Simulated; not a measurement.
# The substitutional impurity P_N in Si3N4 (P6_3/m) at charge +1, part 2 of 2

How does the lattice of Si3N4 (P6_3/m) respond to P_N at charge +1, and which states lie at the filling edge? The model is a cell of 126 host atoms with 1 N taken out and 1 P put in.

Plane-wave PAW DFT, PBEsol; relaxation and single points of a defect supercell at fixed charge in a uniform background.

So far: The starting structure; Relaxation, PBEsol.

### Step 3. Single point on the relaxed structure

Level of this step: plane-wave PAW DFT, PBEsol; single point of a charged defect supercell on the structure relaxed with PBEsol; PAW set soft_1.

Defect states can disperse in a cell of this size, so the energy is taken again at a 2×2×2 shifted mesh, on the relaxed structure. This run also reports how far each state near the gap is spread, and the spin density at the nuclei.

The sampling is now a 2×2×2 shifted mesh.

qp1_M1.point/input.yaml

```yaml
crystal:
  checkpoint: "../qp1_M1.relax.run"
  host: checkpoint
total_charge: 1
basis:
  ecutwfc: 420
  xc_grid: 2
hamiltonian:
  xc: pbesol
  pseudopotentials: { kind: paw, paw: { folder: soft_1 }, xc_functional: pbe }
kpoints:
  mp_grid: { grid: [2, 2, 2], shift: [0.5, 0.5, 0.5] }
magnetization:
  spin_polarized: true
  initial_magnetization: 1
  spin_locking: { lock_magnetization: hard }
scf:
  occupations: { method: fermi_dirac, width: 0.01 }
  max_iter: 80
output:
  forces: true
  eigenvalues: true
  charged_corrections:
    epsilon: [4.29, 4.29, 4.37]
    static_epsilon: [8.29, 8.29, 8.25]
    defect_position: [0.576408, 0.453208, 0.583333]
  eigenstates: { localisation: true }
  populations: true
  efg: {}
checkpoint:
  read: "../qp1_M1.relax.run"
  write: "../qp1_M1.point.run"
  compress: false
  write_wavefunctions: false
  write_every: 100000
```

The run is started by

```console
$ dft run input.yaml --threads 4 --pin off --max-ram 15073MiB --backend cpu --events-out ev --progress --plain --runs-dir out
```

Numbers of over 12 decimals in the logs are rounded to 6 here.

The log of the run:

```text
[...]
crystal.checkpoint: the structure is that of <dir>, a `relax` run, at its step 10: its result, under pbesol at a charge of 1 e; 126 atoms read, 0 with a starting moment; crystal.structure_sha256 for this input is
[...]
Crystal: 126 atoms, lattice volume = 1318.628 Å³
Basis set: ecut = 420 eV, 25805 PW (Γ), exchange–correlation on 180×180×120 points (8 copies of the dense FFT grid, shifted against one another)
Bands: 414, of which v1, the nominal top of the filled ones, is band 288 counted from 1 (287 counted from 0)
Symmetry: 1 space group operations
[...]
k-points: 4 of 8 (time reversal used)
[...]
Starting moments: Σ|m| = 1 μB on 126 of 126 sites; this step starts from the density that it was given
[...]
SCF iter   6: F=-61329.709760 eV  HF=-61329.709760 eV  |F-HF|=2.75e-9  |Δ(HF+E_count)|=   1.55e-8  Δρ=3.51e-7 (↑3.06e-7 ↓3.51e-7)  dr2=6.11e-9  dr2_m=1.06e-10  M=1.000 μB ∫|m|=1.085 μB  ethr=4.57e-12  ⟨swp⟩=3.5  Hψ=7380  notcnv=0
SCF 1 converged in 6 iterations: F = -61329.709760 eV  dr2 = 6.11e-9
[...]
SCF converged after 6 iterations
Stability checked in part: among states of this total moment the steps that led to this state did not find it unstable. No probe was made; neither looks for a lower state of another moment (fixed_total_moment; see scf.lower_state_search)
Magnetization: 1.0000 μB (288.0000 up, 287.0000 down)
Absolute magnetization: 1.0875 μB (∫|ρ↑−ρ↓|, with the PAW one-centre terms)
[...]
Per-site moments (μB) at R_I (Å): [(4.5818668893859044e-5, 0.714560), (0.000142535, 0.714482), (-2.826186416762223e-6, 0.714541), [... 123 left out ...]
Free energy (F): -61329.709760 eV
[...]
Internal energy: -61329.709760 eV  (E = F + TS)
E sigma→0 (E₀):  -61329.709760 eV
Fermi energy:    8.628169 (↑ 10.304002, ↓ 8.513276) eV
[...]
--- Forces (eV/Å), atoms counted from 1 ---
  atom   1  Si    -0.00340025     0.00505844    -0.00484205
  atom   2  Si     0.00022227    -0.00175664     0.00228988
  [... 38 atoms left out ...]
  atom  41  N     -0.00119342    -0.00056495    -0.00241407
  [... 14 atoms left out ...]
  atom  56  Si     0.01087277     0.03064982    -0.00253831
  [... 2 atoms left out ...]
  atom  59  Si    -0.00332916    -0.01907703     0.02932812
  [... 6 atoms left out ...]
  atom  66  N     -0.00618884     0.00143299     0.00226302
  [... 14 atoms left out ...]
  atom  81  N      0.00320827     0.00012307     0.00034131
  [... 1 atom left out ...]
  atom  83  P      0.00607745     0.00907670    -0.00031054
  [... 17 atoms left out ...]
  atom 101  Si    -0.00261835    -0.01611206    -0.02996912
  [... 6 atoms left out ...]
  atom 108  N     -0.00499045     0.00326291     0.00055489
  [... 14 atoms left out ...]
  atom 123  N      0.00388368    -0.00092349    -0.00167189
  [... 1 atom left out ...]
  atom 125  N     -0.00148883    -0.00191787     0.00348375
  [... 1 atom left out ...]
  max |Σ_I F_I| component: 1.76e-5 eV/Å
--- PAW observables at the nuclei: V_zz in 10²¹ V/m², potentials from the cell's mean, atoms counted from 1 ---
  [... 80 lines on atoms farther from the defect left out ...]
  atom  41  N  V_zz =    -4.269660   η = 0.6538   by run symmetry: allowed
            electrostatic potential = -515.670149 V   contact ρ = 1403.767962 e/Å³   contact ρ_s (e/Å³): all electrons -0.005567, valence -0.005101
  [... 28 lines on atoms farther from the defect left out ...]
  atom  56  Si V_zz =    +5.455066   η = 0.1610   by run symmetry: allowed
[...]
atom  59  Si V_zz =    -1.324534   η = 0.3212   by run symmetry: allowed
[...]
atom  66  N  V_zz =    -4.347134   η = 0.0714   by run symmetry: allowed
[...]
atom  81  N  V_zz =    -4.767838   η = 0.2241   by run symmetry: allowed
[...]
atom  83  P  V_zz =   +10.888229   η = 0.2317   by run symmetry: allowed
[...]
atom 101  Si V_zz =    -1.324885   η = 0.3181   by run symmetry: allowed
[...]
atom 108  N  V_zz =    -4.346200   η = 0.0710   by run symmetry: allowed
[...]
atom 123  N  V_zz =    -4.768458   η = 0.2241   by run symmetry: allowed
[...]
atom 125  N  V_zz =    -4.269756   η = 0.6540   by run symmetry: allowed
[...]
F Makov-Payne    = n/a  (the rows are of the electrons' constant alone; dft place-levels tells what screens the charge)
[...]
--- Band table (eV; the first three rows and the last of 8) ---
[...]
[... further k-points left out ...]
--- Löwdin populations: 126 sites ---
  site symbol       q [e]    m [muB]
     0     Si      2.6352    -0.0000
     1     Si      2.6423     0.0004
  [... 38 atoms left out ...]
    40      N      5.8939     0.0014
  [... 14 atoms left out ...]
    55     Si      2.8001    -0.0106
  [... 2 atoms left out ...]
    58     Si      2.8463    -0.0037
  [... 6 atoms left out ...]
    65      N      5.8983     0.0187
  [... 14 atoms left out ...]
    80      N      5.8891     0.0227
  [... 1 atom left out ...]
    82      P      5.0497     0.6885
  [... 17 atoms left out ...]
   100     Si      2.8463    -0.0037
  [... 6 atoms left out ...]
   107      N      5.8983     0.0187
  [... 14 atoms left out ...]
   122      N      5.8891     0.0227
  [... 1 atom left out ...]
   124      N      5.8939     0.0014
  [... 1 atom left out ...]
  spilling = 0.014132 (of n_electrons = 575.000000)
```

Elapsed: 7.6 min, on 4 threads of Arm Neoverse V2, shared host; peak memory 9.8 GiB.

Under PBEsol at a 2×2×2 shifted mesh the largest force component on this structure is 0.03 eV/Å.

States next to the filling edge at the first k-point, on the run's own zero (eigenstates.tsv). The participation number counts the atoms that a state is spread over, of 126; bands count from 0.

| spin | band | energy (eV) | occupation | participation | largest share on | share |
| --- | --- | --- | --- | --- | --- | --- |
| down | 281 | 7.664 | 1.00 | 25.0 | N64 | 0.10 |
| down | 282 | 7.755 | 1.00 | 57.6 | N65 | 0.05 |
| down | 283 | 7.809 | 1.00 | 30.8 | N66 | 0.09 |
| down | 284 | 7.888 | 1.00 | 64.3 | N22 | 0.04 |
| down | 285 | 7.906 | 1.00 | 39.3 | N103 | 0.06 |
| down | 286 | 7.971 | 1.00 | 49.0 | N63 | 0.06 |
| down | 287 | 8.961 | 0.00 | 3.5 | P83 | 0.52 |
| down | 288 | 12.375 | 0.00 | 32.2 | Si101 | 0.08 |
| down | 289 | 12.639 | 0.00 | 55.3 | P83 | 0.07 |
| down | 290 | 12.675 | 0.00 | 69.0 | Si56 | 0.05 |
| down | 291 | 12.735 | 0.00 | 76.3 | Si56 | 0.04 |
| up | 282 | 7.741 | 1.00 | 60.4 | N65 | 0.04 |
| up | 283 | 7.769 | 1.00 | 39.9 | N66 | 0.07 |
| up | 284 | 7.868 | 1.00 | 56.7 | N23 | 0.05 |
| up | 285 | 7.889 | 1.00 | 34.4 | N22 | 0.08 |
| up | 286 | 7.962 | 1.00 | 45.6 | N63 | 0.06 |
| up | 287 | 8.253 | 1.00 | 6.5 | P83 | 0.37 |
| up | 288 | 12.311 | 0.00 | 27.3 | P83 | 0.10 |
| up | 289 | 12.615 | 0.00 | 44.5 | P83 | 0.09 |
| up | 290 | 12.659 | 0.00 | 58.4 | Si56 | 0.05 |
| up | 291 | 12.720 | 0.00 | 89.0 | Si56 | 0.03 |
| up | 292 | 12.834 | 0.00 | 74.6 | Si56 | 0.04 |

Under PBEsol at the first k-point of a 2×2×2 shifted mesh, the highest filled state is spin up, spread over 7 of 126 atoms, and the lowest empty one, 0.71 eV above it, is spin down, spread over 4 of 126 atoms.

Valence electrons by atom (Löwdin), nearest atoms first, with the excess over far atoms of the same element, which can also hold differences between inequivalent host sites (the log counts sites from 0):

| atom | distance from the centre (Å) | electrons | excess |
| --- | --- | --- | --- |
| P83 | 0.23 | 5.050 | - |
| Si59 | 1.96 | 2.846 | 0.209 |
| Si101 | 1.97 | 2.846 | 0.209 |
| Si56 | 2.43 | 2.800 | 0.163 |
| N81 | 2.90 | 5.889 | -0.012 |
| N123 | 2.90 | 5.889 | -0.012 |
| N66 | 2.93 | 5.898 | -0.003 |
| N108 | 2.93 | 5.898 | -0.003 |

The largest moments in the atoms' spheres: P83 0.25, N71 0.03, N113 0.03, N74 0.03, N116 0.03, N81 0.02 μB.

Isotropic hyperfine couplings from the contact spin densities (Fermi contact term with core polarisation, no dipolar part), the largest:

| atom | isotope | distance from the centre (Å) | contact spin density (e/Å³) | A (MHz) |
| --- | --- | --- | --- | --- |
| P83 | 31P | 0.23 | 0.612 | 164.4 |
| Si59 | 29Si | 1.96 | -0.0998 | 13.1 |
| Si101 | 29Si | 1.97 | -0.0997 | 13.1 |
| Si56 | 29Si | 2.43 | -0.0419 | 5.5 |
| N113 | 14N | 3.16 | 0.0637 | 3.0 |
| N71 | 14N | 3.16 | 0.0636 | 3.0 |
| Si52 | 29Si | 4.60 | 0.0215 | -2.8 |
| Si44 | 29Si | 3.11 | 0.0203 | -2.7 |
| N81 | 14N | 2.90 | 0.0498 | 2.4 |
| N123 | 14N | 2.90 | 0.0497 | 2.4 |

### Step 4. Results

| Property | Result |
| --- | --- |
| charge | +1 |
| total moment | 1.00 μB, locked in the input |
| energy gained in the first finished relaxation of this state as set up | 11.04 eV, from the randomly displaced start |
| largest displacement from the ideal sites | 0.69 Å |
| neighbours of P83 | Si 2.10, Si 2.10, Si 2.20, N 2.79, N 2.79, N 2.81 Å |
| correction by place-levels, image charge and alignment (PBEsol) | 0.30 eV |
| move of P83 off its site | 0.23 Å |
| highest filled state at the first k-point | spin up, spread over 7 of 126 atoms |
| lowest empty state at the first k-point | 0.71 eV above it, spin down, spread over 4 of 126 atoms |
| largest contact hyperfine coupling | 164 MHz (31P, P83) |

At charge +1 the cell relaxes by 11.04 eV from its start (a figure that depends in part on that start) in its first finished relaxation; after the last one (PBEsol) atoms stand up to 0.69 Å from the ideal sites; at the first k-point the highest filled state is spread over 7 of 126 atoms and the lowest empty one lies 0.71 eV above it. place-levels (PBEsol) holds charge +1 at 1 μB, and puts (+1/0) at 0.46 eV above the valence top, with a gap of 4.19 eV. The energy fell by 11.036 eV from the randomly displaced start; against the sites as typed, Si56 ends farthest off, by 0.69 Å, once the mean shift is taken out. Against a neutral run at the same places, place-levels reads the difference in charge as narrow (1.27 Å where it is widest against the cell, wide from 1.98 Å); the carrier so read can be that of either run. Limits: the images are only 8.7 Å apart; PBEsol makes the gap too small and tends to spread out bound carriers.

[Logs are printed without paths, hosts, clocks, repeated set-up lines and the standing remarks that a program may print on its own settings, such as how far it seeks lower states.]

[Hosts, paths, dates, database ids (printed as entryN), source tags and the programs' standing remarks are cut or masked in the printed files.]

[A defect's name tells the site on which it was built; relaxed atoms can leave that site.]

[For some hosts the program warned that the k-mesh of the response run may be too coarse for force constants and the static dielectric constant; such warnings are not shown here.]
